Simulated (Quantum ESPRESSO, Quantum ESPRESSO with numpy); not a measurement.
# What limits the mobility in CuCl, part 2 of 2

Estimate the carrier mobilities of CuCl from masses, dielectric constants, phonons and deformation potentials. The cell was relaxed beforehand at this level; its volume lies 9.9 % under that of the starting entry.

Quantum ESPRESSO 7.5; DFT LDA, scalar-relativistic, plane waves, GBRV ultrasoft pseudopotentials.

So far, mean eps_0 (ions relaxed, fixed cell): step 6 (dynmat.x) 7.39.

### 8. Models fed with these numbers (continued)

Parabolic valleys; elastic rates added, polar scattering with in-scattering (Rode's ladder). Electrons at 300 K, model:

```
n = N_ionised (cm^-3)  mobility (cm²/Vs)  |S| (uV/K)  conductivity (S/cm)  power factor (uW/cm K²)
              1.00e15                539         865               0.0863                   0.0645
              1.00e16                511         672                0.818                    0.369
              1.00e17                423         490                 6.79                     1.63
              1.00e18                308         314                 49.4                     4.88
              1.00e19                230         142                  368                     7.39
              1.00e20                164          40                 2630                     4.24
```

Parabolic valleys; elastic rates added, polar scattering with in-scattering (Rode's ladder). Holes at 300 K, model:

```
n = N_ionised (cm^-3)  mobility (cm²/Vs)  |S| (uV/K)  conductivity (S/cm)  power factor (uW/cm K²)
              1.00e15               22.7        1233              0.00364                  0.00553
              1.00e16               22.5        1036                0.036                   0.0386
              1.00e17               21.4         842                0.342                    0.243
              1.00e18               17.9         659                 2.86                     1.24
              1.00e19               13.2         478                 21.1                     4.83
              1.00e20               11.8         270                  189                     13.8
```

Isotropic Froehlich model, one effective LO mode; binding, v, w, mass and radius near 0 K, while the mobility takes v and w at 300 K. Polarons, by row:

| carrier | Froehlich alpha | alpha hw (meV) | Feynman binding energy (meV) | v | w | model mass v²/w² (band masses) | radius (Å) | Hellwarth mobility at 300 K (cm²/Vs) |
| --- | --- | --- | --- | --- | --- | --- | --- | --- |
| electron | 0.356 | 9.66 | 9.74 | 2.98 | 2.9 | 1.06 | 114 | 493 |
| hole | 1.05 | 28.5 | 29 | 3.07 | 2.81 | 1.19 | 22.2 | 22 |

300 K, model. Mobility against carriers; values in cm²/Vs:

| carriers (cm^-3) | electron, mobility | hole, mobility |
| --- | --- | --- |
| 1.0e15 | 539 | 22.7 |
| 1.0e16 | 511 | 22.5 |
| 1.0e17 | 423 | 21.4 |
| 1.0e18 | 308 | 17.9 |
| 1.0e19 | 230 | 13.2 |
| 1.0e20 | 164 | 11.8 |

Models at n = N_ionised = 1e16 cm^-3; no intervalley or optical deformation scattering. Table of electron mobility by temperature; values in cm²/Vs:

```
temperature (K)  Hellwarth polaron  acoustic  polar optical  impurity  total
            100               2460     45600           7000      9280   2520
            150               1110     24900           2030     14300   1310
            200                745     16200           1080     19800    839
            300                493      8810            584     31900    511
            400                392      5720            440     45100    392
            500                336      4090            372     59300    329
            700                273      2470            303     90200    259
```

Models at n = N_ionised = 1e16 cm^-3; no intervalley or optical deformation scattering. Hole mobility against temperature; values in cm²/Vs:

```csv
temperature (K),Hellwarth polaron,acoustic,polar optical,impurity,total
100,107,548,356,2720,165
150,48.4,298,103,4440,69.1
200,32.8,194,54.5,6330,40.5
300,22,106,29.6,10600,22.5
400,17.8,68.5,22.3,15200,16.2
500,15.4,49,18.8,20300,12.9
700,12.7,29.6,15.3,31500,9.39
```

Formulas: α = (e²/4πε₀ħ)(1/ε∞ − 1/ε₀)√(m/2ħω) with the density-of-states mass of one valley; Feynman's variational v and w at temperature (Ōsaka), with Hellwarth's mobility on the conductivity mass; acoustic rate ∝ D² kT g(E)/C; Brooks–Herring impurities; elastic rates added at each energy, and the polar term solved with its in-scattering on Rode's ladder of energies E ± ħω; hydrogenic level 13.6 eV · m/ε₀² on the conductivity mass.

The models took:

| Quantity | Value |
| --- | --- |
| masses from | DFT LDA, scalar-relativistic, plane waves, GBRV ultrasoft pseudopotentials  |
| coupling from | DFT LDA, scalar-relativistic, plane waves, GBRV ultrasoft pseudopotentials  |
| ε∞ | 5.854  |
| ε static | 7.394  |
| LO energy | 27.11 meV, effective (Hellwarth-Biaggio B) |
| longitudinal modulus | 100.2 GPa |
| potential reference | deepest semicore band  |
| electron DOS mass | 0.2 m_e, one valley and band |
| electron conductivity mass | 0.2 m_e |
| electron valleys or bands | 1  |
| electron deformation potential | 6.25 eV (0.5 at least) |
| hole DOS mass | 1.74 m_e, one valley and band |
| hole conductivity mass | 1.34 m_e |
| hole valleys or bands | 3  |
| hole deformation potential | 4.35 eV (0.5 at least) |

### 9. Results

```
electron polaron                           : α = 0.356, binding 9.74 meV, Hellwarth mobility (polar modes) 493 cm²/Vs at 300 K
hole polaron                               : α = 1.05, binding 29 meV, Hellwarth mobility (polar modes) 22 cm²/Vs at 300 K
electron mobility, model, 300 K, 1e17 cm⁻³ : 423 cm²/Vs
hole mobility, model, 300 K, 1e17 cm⁻³     : 21.4 cm²/Vs
electron hydrogenic level                  : 49.7 meV, effective-mass donor or acceptor, conductivity mass and static constant
electron bohr radius                       : 19.6 Å
Fröhlich estimate of the gap shift         : -38.2 meV, zero-point, weak-coupling estimate
```

In words: The electron couples weakly to the polar modes (α under 1), and a band picture holds. The hole couples with intermediate strength, and forms a large polaron of raised mass. The continuum model cannot tell whether a carrier traps itself on a few atoms, as holes do in many halides and oxides. Two models stand side by side: the polaron model dresses the carrier and counts polar modes alone, while the relaxation-time model keeps the bare mass and adds acoustic and impurity scattering, so their mobilities need not agree. Hellwarth's formula also reads low where kT is well under the phonon energy, by about 3kT/2ħω. For electrons at 300 K and 1e16 cm⁻³ the polar optical scattering limits the model's mobility. For holes at 300 K and 1e16 cm⁻³ the polar optical scattering limits the model's mobility. These are closed-form models on parabolic, isotropic bands, good for trends. They leave out intervalley, optical deformation and piezoelectric scattering, so where polar coupling is weak the mobilities can be several times too high, for holes up to ten times. Semilocal functionals usually give gaps that are too small, and light masses that are too light along with them. Without spin–orbit coupling the valence top is threefold; the coupling would split off one band and change the heavy-hole masses.

Wall times in the study that this comes from, which may hold more runs than are used here (LDA, CuCl, 2 atoms, cutoff 45 Ry), on shared hosts:

| program | run | k-mesh | hardware | runs | wall time |
| --- | --- | --- | --- | --- | --- |
| Quantum ESPRESSO's pw.x | SCF | 12×12×12 | 4 MPI ranks of Intel Xeon Platinum 8488C (Sapphire Rapids) | 1 | 20 s |
| Quantum ESPRESSO's pw.x | bands at fixed density | – | 4 MPI ranks of Intel Xeon Platinum 8488C (Sapphire Rapids) | 1 | 7.6 s |
| Quantum ESPRESSO's ph.x | phonons by linear response | 12×12×12 | 4 MPI ranks of Intel Xeon Platinum 8488C (Sapphire Rapids) | 1 | 7.1 min |
| Quantum ESPRESSO's dynmat.x | zone-centre modes, IR and Raman | 12×12×12 | 1 thread of Intel Xeon Platinum 8488C (Sapphire Rapids) | 2 | 0.64 to 0.66 s each |

Each time is that of one step. Some steps read the files of earlier runs, which need not all be listed here.

[Launcher and loader lines and one remark on files are left out of these logs.]

[Logs are printed without paths, hosts, clocks, repeated set-up lines and the standing remarks that a program may print on its own settings, such as how far it seeks lower states.]

[Hosts, paths, dates, database ids (printed as entryN), source tags and the programs' standing remarks are cut or masked in the printed files.]
